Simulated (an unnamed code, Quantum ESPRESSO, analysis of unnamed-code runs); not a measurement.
# AlClO (Pmmn):H_i (+1), one setting at a time

Aim: to see which settings move the highest mode of the displaced atoms of H_i in AlClO (Pmmn) at charge +1, by how much and at what price.

Plane-wave PAW DFT in the unnamed code at the zone centre of each supercell. After a relaxation a few atoms at the defect (those nearest to its light atom or its centre) are displaced, the others held, and the harmonic modes are solved. Times come from shared hosts of several kinds and count the displaced-atom runs alone. These are calculated values, not measurements.

Starting site of the defect: antibonding, by Cl. In the base set-up the atom that carries the highest mode (H) ends with Cl at 1.54, Cl at 1.62, O at 2.75 and O at 2.75 Å as nearest neighbours. The structures are local minima reached from one kind of start; other sites or distortions can lie lower, and none is compared here.

**1. Size of the cell**

Images of the defect overlap, and the zone centre samples the host's bands coarsely; both fade as cells grow, though unevenly, since the sampling depends on the cell's shape. All at PBEsol, 420 eV.

```csv
host atoms (repeat),highest modes (cm⁻¹),highest lies on,atoms displaced,wall time × threads,note
36 (7.9 Å),"993, 846, 814","H37, share 0.96",5,45 s × 4,
48 (8.3 Å),"986, 847, 813","H49, share 0.95",5,57 s × 4,
96 (9.6 Å),"953, 846, 821","H97, share 0.94",5,3.4 min × 4,
144 (10.9 Å),"999, 842, 814","H145, share 0.95",5,9.9 min × 4,
240 (15.7 Å),"984, 849, 821","H241, share 0.94",5,60 min × 4,
```

Over cells of 36 to 240 atoms the highest mode of the displaced atoms lies between 953 and 999 cm⁻¹, ends at 984 and is still moving by 15 cm⁻¹ between the last two steps. It doesn't move in one direction.

**2. Plane-wave cutoff**

The host’s cell is kept, and all else is run anew at each cutoff; differences of energies settle sooner than total energies. 48 host atoms, PBEsol.

```csv
cutoff (eV),highest modes (cm⁻¹),highest lies on,atoms displaced,wall time × threads,note
340,"997, 848, 812","H49, share 0.95",5,42 s × 4,
420,"986, 847, 813","H49, share 0.95",5,57 s × 4,
520,"990, 846, 813","H49, share 0.95",5,57 s × 4,
700,"1010, 845, 811","H49, share 0.95",5,2.7 min × 4,
```

Against the cutoff it is still moving by 19 cm⁻¹ between the last two steps. The lowest cutoff compared, 340 eV, is off by 13 cm⁻¹.

**3. Functional**

Each functional has its own host cell and relaxed structures. 48 host atoms.

```csv
functional,highest modes (cm⁻¹),highest lies on,atoms displaced,wall time × threads,note
LDA,"977, 835, 806","H49, share 0.95",5,16 s × 4,
PBEsol,"986, 847, 813","H49, share 0.95",5,57 s × 4,
```

The functionals span 9 cm⁻¹, from LDA (977) to PBEsol (986).

**4. Another program**

The same cell of 48 host atoms and the same functional (PBEsol) in Quantum ESPRESSO 7.5, with its own relaxed host cell, other potentials and other cutoffs, and force constants from separate displaced runs.

```csv
"program, potentials",highest modes (cm⁻¹),highest lies on,atoms displaced,wall time × threads,note
"unnamed code, own PAW","986, 847, 813","H49, share 0.95",5,57 s × 4,
"Quantum ESPRESSO, PseudoDojo 0.4.1 SR PBEsol standard, 84 Ry","1093, 838, 804","H49, share 0.95",5,–,
```

The other program lies 106 cm⁻¹ from the unnamed code; potentials, lattice constants, where each relaxation ended and which atoms were displaced all go into that.

**5. Number of displaced atoms**

A local mode needs only the atoms that take part in it. 48 host atoms, PBEsol.

```csv
asked for,highest modes (cm⁻¹),highest lies on,atoms displaced,wall time × threads,note
1,"966, 840, 807","H49, share 1.00",1,18 s × 4,
2,"977, 844, 810","H49, share 0.97",2,38 s × 4,
4,"984, 847, 813","H49, share 0.96",4,65 s × 4,
5,"986, 847, 813","H49, share 0.95",5,57 s × 4,
8,"1011, 848, 815","H49, share 0.90",8,2 min × 4,
14,"1024, 849, 816","H49, share 0.87",14,3.5 min × 4,
```

Against the number of displaced atoms the highest mode is still moving by 13 cm⁻¹ between the last two steps. The lower modes can settle later.

**6. Outcome**

```yaml
highest_mode_of_the_displaced_atoms_largest_cell_compared_240_atoms_pbesol: 984 cm⁻¹
spread_over_the_cutoffs: 23 cm⁻¹
spread_over_these_functionals: 9 cm⁻¹
largest_distance_of_the_other_program_from_dft: 106 cm⁻¹
```

**Reading.** Among the rows shown, the highest mode of the displaced atoms spans, largest first: program and potentials (106 cm⁻¹), the number of displaced atoms (58 cm⁻¹), the cell (size and shape) (46 cm⁻¹), the cutoff (23 cm⁻¹) and the local or semilocal functional (9 cm⁻¹). Each range rests on a few rows, one of which can set it, so near ranges are not ranked by this. Harmonic modes with the far atoms held. The modes aren't set against the host's spectrum here; a mode inside it is discrete only because the far atoms are held. 2 more set-ups of this series ran and are not shown (cutoff 280, program GBRV 1.5 PBEsol): failed, did not pass the tests of state used here, repeated a row, stood alone in its kind, or finished and is held back. With them the ranges can be wider and the order can change.

Measured cost of this study's runs, whether or not they are used above, on shared hosts:

| program | run | level | formula | atoms | charge | k-mesh | cutoff | hardware | runs | wall time |
| --- | --- | --- | --- | --- | --- | --- | --- | --- | --- | --- |
| unnamed code | SCF | PBEsol | AlClO | 6 to 144 | 0 | 1×1×1 to 9×8×4 | 420 eV | 4 threads of AMD EPYC 9R14 (Zen 4) | 3 | 0.97 to 13 s each |
| unnamed code | relaxation of atoms | PBEsol | AlClO; Al48HCl48O48 | 12 to 145 | 0 to +1 | 1×1×1 to 2×3×2 | 420 eV | 4 threads of AMD EPYC 9R14 (Zen 4) | 4 | 1.6 s to 7.2 min each |
| unnamed code | write-host-input (post-processing) | PBEsol | AlClO | 6 | 0 | – | – | 4 threads of AMD EPYC 9R14 (Zen 4) | 1 | 0.36 s |
| unnamed code | SCF, from a saved state | PBEsol | Al48HCl48O48 | 145 | +1 | 1×1×1 | 420 eV | 4 threads of AMD EPYC 9R14 (Zen 4) | 1 | 19 s |
| unnamed code | SCF, from a saved state | PBEsol, spin-polarised | Al48HCl48O48 | 145 | 0 | 1×1×1 | 420 eV | 4 threads of AMD EPYC 9R14 (Zen 4) | 1 | 74 s |
| unnamed code | SCF and bands | PBEsol | AlClO | 6 | 0 | 9×8×4 | 420 eV | 4 threads of AMD EPYC 9R14 (Zen 4) | 1 | 5 s |
| unnamed code | place-levels (post-processing) | PBEsol | Al48HCl48O48 | 145 | 0 | – | – | 4 threads of AMD EPYC 9R14 (Zen 4) | 1 | 0.21 s |
| unnamed code | phonons of some atoms, from a saved state | PBEsol | Al48HCl48O48 | 145 | +1 | 1×1×1 | 420 eV | 4 threads of AMD EPYC 9R14 (Zen 4) | 1 | 9.9 min |
| unnamed code | cell relaxation | LDA | AlClO | 6 | 0 | 9×8×4 | 420 eV | 4 threads of Intel Xeon Platinum 8488C (Sapphire Rapids) | 1 | 16 s |
| unnamed code | DFPT phonons | PBEsol | AlClO | 6 | 0 | 8×7×3 | 420 eV | 4 threads of Intel Xeon Platinum 8488C (Sapphire Rapids) | 1 | 35 s |
| unnamed code | SCF | LDA | AlClO | 6 to 48 | 0 | 1×1×1 to 9×8×4 | 420 eV | 4 threads of Intel Xeon Platinum 8488C (Sapphire Rapids) | 2 | 1.1 to 1.2 s each |
| unnamed code | relaxation of atoms | LDA | AlClO | 48 | 0 | 1×1×1 | 420 eV | 4 threads of Intel Xeon Platinum 8488C (Sapphire Rapids) | 1 | 5.9 s |
| unnamed code | cell relaxation | PBEsol | AlClO | 6 | 0 | 9×8×4 | 420 eV | 4 threads of Intel Xeon Platinum 8259CL at 2.50GHz (Skylake/Cascade Lake) | 1 | 28 s |
| unnamed code | SCF | PBEsol | AlClO | 6 to 48 | 0 | 1×1×1 to 9×8×4 | 340 eV to 420 eV | 4 threads of Intel Xeon Platinum 8259CL at 2.50GHz (Skylake/Cascade Lake) | 4 | 0.74 to 1.9 s each |
| unnamed code | relaxation of atoms | PBEsol | AlClO; Al16HCl16O16 | 12 to 49 | 0 to +1 | 1×1×1 to 2×2×1 | 340 eV to 420 eV | 4 threads of Intel Xeon Platinum 8259CL at 2.50GHz (Skylake/Cascade Lake) | 6 | 1.3 to 63 s each |
| unnamed code | write-host-input (post-processing) | PBEsol | AlClO | 6 | 0 | – | – | 4 threads of Intel Xeon Platinum 8259CL at 2.50GHz (Skylake/Cascade Lake) | 3 | 0.54 to 0.59 s each |
| unnamed code | SCF, from a saved state | PBEsol | Al16HCl16O16 | 49 | +1 | 1×1×1 | 340 eV to 420 eV | 4 threads of Intel Xeon Platinum 8259CL at 2.50GHz (Skylake/Cascade Lake) | 2 | 3 to 4.7 s each |
| unnamed code | SCF, from a saved state | PBEsol, spin-polarised | Al16HCl16O16 | 49 | 0 | 1×1×1 | 340 eV to 420 eV | 4 threads of Intel Xeon Platinum 8259CL at 2.50GHz (Skylake/Cascade Lake) | 2 | 7.5 to 10 s each |
| unnamed code | SCF and bands | PBEsol | AlClO | 6 | 0 | 9×8×4 | 340 eV to 420 eV | 4 threads of Intel Xeon Platinum 8259CL at 2.50GHz (Skylake/Cascade Lake) | 2 | 5.3 to 7 s each |
| unnamed code | place-levels (post-processing) | PBEsol | Al16HCl16O16 | 49 | 0 | – | – | 4 threads of Intel Xeon Platinum 8259CL at 2.50GHz (Skylake/Cascade Lake) | 2 | 0.2 to 0.21 s each |
| unnamed code | DFPT phonons | PBEsol | AlClO | 6 | 0 | 7×6×3 | 340 eV | 4 threads of Intel Xeon Platinum 8259CL at 2.50GHz (Skylake/Cascade Lake) | 1 | 37 s |
| unnamed code | phonons of some atoms, from a saved state | PBEsol | Al16HCl16O16 | 49 | +1 | 1×1×1 | 340 eV to 420 eV | 4 threads of Intel Xeon Platinum 8259CL at 2.50GHz (Skylake/Cascade Lake) | 6 | 18 s to 3.5 min each |
| unnamed code | SCF | PBEsol | AlClO | 6 to 48 | 0 | 1×1×1 to 9×8×4 | 420 eV | 4 threads of Intel Xeon Platinum 8375C at 2.90GHz (Ice Lake) | 3 | 0.6 to 1.4 s each |
| unnamed code | relaxation of atoms | PBEsol | AlClO; Al16HCl16O16 | 12 to 49 | 0 to +1 | 1×1×1 to 2×2×1 | 420 eV | 4 threads of Intel Xeon Platinum 8375C at 2.90GHz (Ice Lake) | 4 | 0.98 to 45 s each |
| unnamed code | SCF, from a saved state | PBEsol | Al16HCl16O16 | 49 | +1 | 1×1×1 | 420 eV | 4 threads of Intel Xeon Platinum 8375C at 2.90GHz (Ice Lake) | 1 | 2.3 s |
| unnamed code | SCF, from a saved state | PBEsol, spin-polarised | Al16HCl16O16 | 49 | 0 | 1×1×1 | 420 eV | 4 threads of Intel Xeon Platinum 8375C at 2.90GHz (Ice Lake) | 1 | 6.8 s |
| unnamed code | write-host-input (post-processing) | PBEsol | AlClO | 6 | 0 | – | – | 4 threads of Intel Xeon Platinum 8375C at 2.90GHz (Ice Lake) | 1 | 0.32 s |
| unnamed code | SCF and bands | PBEsol | AlClO | 6 | 0 | 9×8×4 | 420 eV | 4 threads of Intel Xeon Platinum 8375C at 2.90GHz (Ice Lake) | 1 | 5.5 s |
| unnamed code | place-levels (post-processing) | PBEsol | Al16HCl16O16 | 49 | 0 | – | – | 4 threads of Intel Xeon Platinum 8375C at 2.90GHz (Ice Lake) | 1 | 0.13 s |
| unnamed code | phonons of some atoms, from a saved state | PBEsol | Al16HCl16O16 | 49 | +1 | 1×1×1 | 420 eV | 4 threads of Intel Xeon Platinum 8375C at 2.90GHz (Ice Lake) | 1 | 57 s |
| unnamed code | relaxation of atoms | LDA | Al16HCl16O16; AlClO | 12 to 49 | 0 to +1 | 1×1×1 to 2×2×1 | 420 eV | 4 threads of AMD EPYC 9R45 (Zen 5) | 2 | 0.81 to 23 s each |
| unnamed code | write-host-input (post-processing) | LDA | AlClO | 6 | 0 | – | – | 4 threads of AMD EPYC 9R45 (Zen 5) | 2 | 0.2 to 0.23 s each |
| unnamed code | SCF | LDA | Al16HCl16O16; AlClO | 12 to 49 | 0 to +1 | 1×1×1 to 2×2×1 | 420 eV | 4 threads of AMD EPYC 9R45 (Zen 5) | 2 | 0.29 to 1.8 s each |
| unnamed code | SCF | LDA, spin-polarised | Al16HCl16O16 | 49 | 0 | 1×1×1 | 420 eV | 4 threads of AMD EPYC 9R45 (Zen 5) | 1 | 3.2 s |
| unnamed code | SCF and bands | LDA | AlClO | 6 | 0 | 9×8×4 | 420 eV | 4 threads of AMD EPYC 9R45 (Zen 5) | 1 | 2.1 s |
| unnamed code | place-levels (post-processing) | LDA | Al16HCl16O16 | 49 | 0 | – | – | 4 threads of AMD EPYC 9R45 (Zen 5) | 1 | 0.11 s |
| unnamed code | phonons of some atoms, from a saved state | LDA | Al16HCl16O16 | 49 | +1 | 1×1×1 | 420 eV | 4 threads of AMD EPYC 9R45 (Zen 5) | 1 | 16 s |
| unnamed code | SCF | PBEsol | AlClO | 6 to 48 | 0 | 1×1×1 to 9×8×4 | 700 eV | 4 threads of Intel Xeon Platinum 8124M at 3.00GHz (Skylake/Cascade Lake) | 3 | 1.9 to 4.2 s each |
| unnamed code | relaxation of atoms | PBEsol | AlClO; Al16HCl16O16 | 12 to 49 | 0 to +1 | 1×1×1 to 2×2×1 | 700 eV | 4 threads of Intel Xeon Platinum 8124M at 3.00GHz (Skylake/Cascade Lake) | 4 | 3 s to 1.9 min each |
| unnamed code | SCF, from a saved state | PBEsol | Al16HCl16O16 | 49 | +1 | 1×1×1 | 700 eV | 4 threads of Intel Xeon Platinum 8124M at 3.00GHz (Skylake/Cascade Lake) | 1 | 6.4 s |
| unnamed code | SCF, from a saved state | PBEsol, spin-polarised | Al16HCl16O16 | 49 | 0 | 1×1×1 | 700 eV | 4 threads of Intel Xeon Platinum 8124M at 3.00GHz (Skylake/Cascade Lake) | 1 | 19 s |
| unnamed code | write-host-input (post-processing) | PBEsol | AlClO | 6 | 0 | – | – | 4 threads of Intel Xeon Platinum 8124M at 3.00GHz (Skylake/Cascade Lake) | 1 | 0.51 s |
| unnamed code | SCF and bands | PBEsol | AlClO | 6 | 0 | 9×8×4 | 700 eV | 4 threads of Intel Xeon Platinum 8124M at 3.00GHz (Skylake/Cascade Lake) | 1 | 20 s |
| unnamed code | phonons of some atoms, from a saved state | PBEsol | Al16HCl16O16 | 49 | +1 | 1×1×1 | 700 eV | 4 threads of Intel Xeon Platinum 8124M at 3.00GHz (Skylake/Cascade Lake) | 1 | 2.7 min |
| unnamed code | SCF | PBEsol | AlClO | 6 to 48 | 0 | 1×1×1 to 9×8×4 | 520 eV | 4 threads of Intel Xeon Platinum 8559C (Emerald Rapids) | 3 | 0.61 to 2.5 s each |
| unnamed code | relaxation of atoms | PBEsol | AlClO; Al16HCl16O16 | 12 to 49 | 0 to +1 | 1×1×1 to 2×2×1 | 520 eV | 4 threads of Intel Xeon Platinum 8559C (Emerald Rapids) | 4 | 0.97 to 43 s each |
| unnamed code | SCF, from a saved state | PBEsol | Al16HCl16O16 | 49 | +1 | 1×1×1 | 520 eV | 4 threads of Intel Xeon Platinum 8559C (Emerald Rapids) | 1 | 2.3 s |
| unnamed code | SCF, from a saved state | PBEsol, spin-polarised | Al16HCl16O16 | 49 | 0 | 1×1×1 | 520 eV | 4 threads of Intel Xeon Platinum 8559C (Emerald Rapids) | 1 | 6.9 s |
| unnamed code | SCF and bands | PBEsol | AlClO | 6 | 0 | 9×8×4 | 520 eV | 4 threads of Intel Xeon Platinum 8559C (Emerald Rapids) | 1 | 5.7 s |
| unnamed code | place-levels (post-processing) | PBEsol | Al16HCl16O16 | 49 | 0 | – | – | 4 threads of Intel Xeon Platinum 8559C (Emerald Rapids) | 1 | 0.13 s |
| unnamed code | phonons of some atoms, from a saved state | PBEsol | Al16HCl16O16 | 49 | +1 | 1×1×1 | 520 eV | 4 threads of Intel Xeon Platinum 8559C (Emerald Rapids) | 1 | 57 s |
| unnamed code | SCF | PBEsol | AlClO | 6 to 240 | 0 | 1×1×1 to 9×8×4 | 420 eV | 4 threads of Arm Neoverse V2 | 4 | 1.5 to 78 s each |
| unnamed code | relaxation of atoms | PBEsol | AlClO; Al80HCl80O80; Al12HCl12O12 | various | 0 to +1 | 1×1×1 to 1×2×2 | 420 eV | 4 threads of Arm Neoverse V2 | 6 | 3 s to 43 min each |
| unnamed code | write-host-input (post-processing) | PBEsol | AlClO | 6 | 0 | – | – | 4 threads of Arm Neoverse V2 | 4 | 0.28 to 0.41 s each |
| unnamed code | SCF, from a saved state | PBEsol | Al80HCl80O80; Al12HCl12O12 | 37 to 241 | +1 | 1×1×1 to 2×2×2 | 420 eV | 4 threads of Arm Neoverse V2 | 2 | 16 s to 1.8 min each |
| unnamed code | SCF, from a saved state | PBEsol, spin-polarised | Al80HCl80O80; Al12HCl12O12 | 37 to 241 | 0 | 1×1×1 to 2×2×2 | 420 eV | 4 threads of Arm Neoverse V2 | 2 | 35 s to 5.8 min each |
| unnamed code | SCF and bands | PBEsol | AlClO | 6 | 0 | 9×8×4 | 420 eV | 4 threads of Arm Neoverse V2 | 3 | 6.2 to 6.5 s each |
| unnamed code | place-levels (post-processing) | PBEsol | Al80HCl80O80; Al12HCl12O12 | 37 to 241 | 0 | – | – | 4 threads of Arm Neoverse V2 | 3 | 0.06 to 0.29 s each |
| unnamed code | DFPT phonons | PBEsol | AlClO | 6 | 0 | 7×6×3 | 420 eV | 4 threads of Arm Neoverse V2 | 1 | 44 s |
| unnamed code | phonons of some atoms, from a saved state | PBEsol | Al80HCl80O80; Al12HCl12O12 | 37 to 241 | +1 | 1×1×1 | 420 eV | 4 threads of Arm Neoverse V2 | 2 | 45 s to 60 min each |
| unnamed code | SCF | PBEsol | AlClO | 6 to 36 | 0 | 1×1×1 to 9×8×4 | 420 eV | 4 threads of Intel Xeon 6975P-C (Granite Rapids) | 2 | 1.2 to 1.4 s each |
| unnamed code | relaxation of atoms | PBEsol | AlClO | 36 | 0 | 1×1×1 | 420 eV | 4 threads of Intel Xeon 6975P-C (Granite Rapids) | 1 | 5.1 s |
| unnamed code | SCF | PBEsol | AlClO | 6 to 96 | 0 | 1×1×1 to 9×8×4 | 420 eV | 4 threads of Intel Xeon Platinum 8488C (Sapphire Rapids) | 3 | 0.79 to 6.8 s each |
| unnamed code | relaxation of atoms | PBEsol | AlClO; Al32HCl32O32 | 12 to 97 | 0 to +1 | 1×1×1 to 2×2×2 | 420 eV | 4 threads of Intel Xeon Platinum 8488C (Sapphire Rapids) | 4 | 1.7 s to 3.1 min each |
| unnamed code | write-host-input (post-processing) | PBEsol | AlClO | 6 | 0 | – | – | 4 threads of Intel Xeon Platinum 8488C (Sapphire Rapids) | 2 | 0.34 to 0.35 s each |
| unnamed code | SCF, from a saved state | PBEsol | Al32HCl32O32 | 97 | +1 | 1×1×1 | 420 eV | 4 threads of Intel Xeon Platinum 8488C (Sapphire Rapids) | 1 | 7.2 s |
| unnamed code | SCF, from a saved state | PBEsol, spin-polarised | Al32HCl32O32 | 97 | 0 | 1×1×1 | 420 eV | 4 threads of Intel Xeon Platinum 8488C (Sapphire Rapids) | 1 | 27 s |
| unnamed code | SCF and bands | PBEsol | AlClO | 6 | 0 | 9×8×4 | 420 eV | 4 threads of Intel Xeon Platinum 8488C (Sapphire Rapids) | 1 | 5.2 s |
| unnamed code | place-levels (post-processing) | PBEsol | Al32HCl32O32 | 97 | 0 | – | – | 4 threads of Intel Xeon Platinum 8488C (Sapphire Rapids) | 1 | 0.16 s |
| unnamed code | phonons of some atoms, from a saved state | PBEsol | Al32HCl32O32 | 97 | +1 | 1×1×1 | 420 eV | 4 threads of Intel Xeon Platinum 8488C (Sapphire Rapids) | 1 | 3.4 min |

Each time is that of one step. Some steps read the files of earlier runs, which need not all be listed here.

[Logs are printed without paths, hosts, clocks, repeated set-up lines and the standing remarks that a program may print on its own settings, such as how far it seeks lower states.]

[Hosts, paths, dates, database ids (printed as entryN), source tags and the programs' standing remarks are cut or masked in the printed files.]
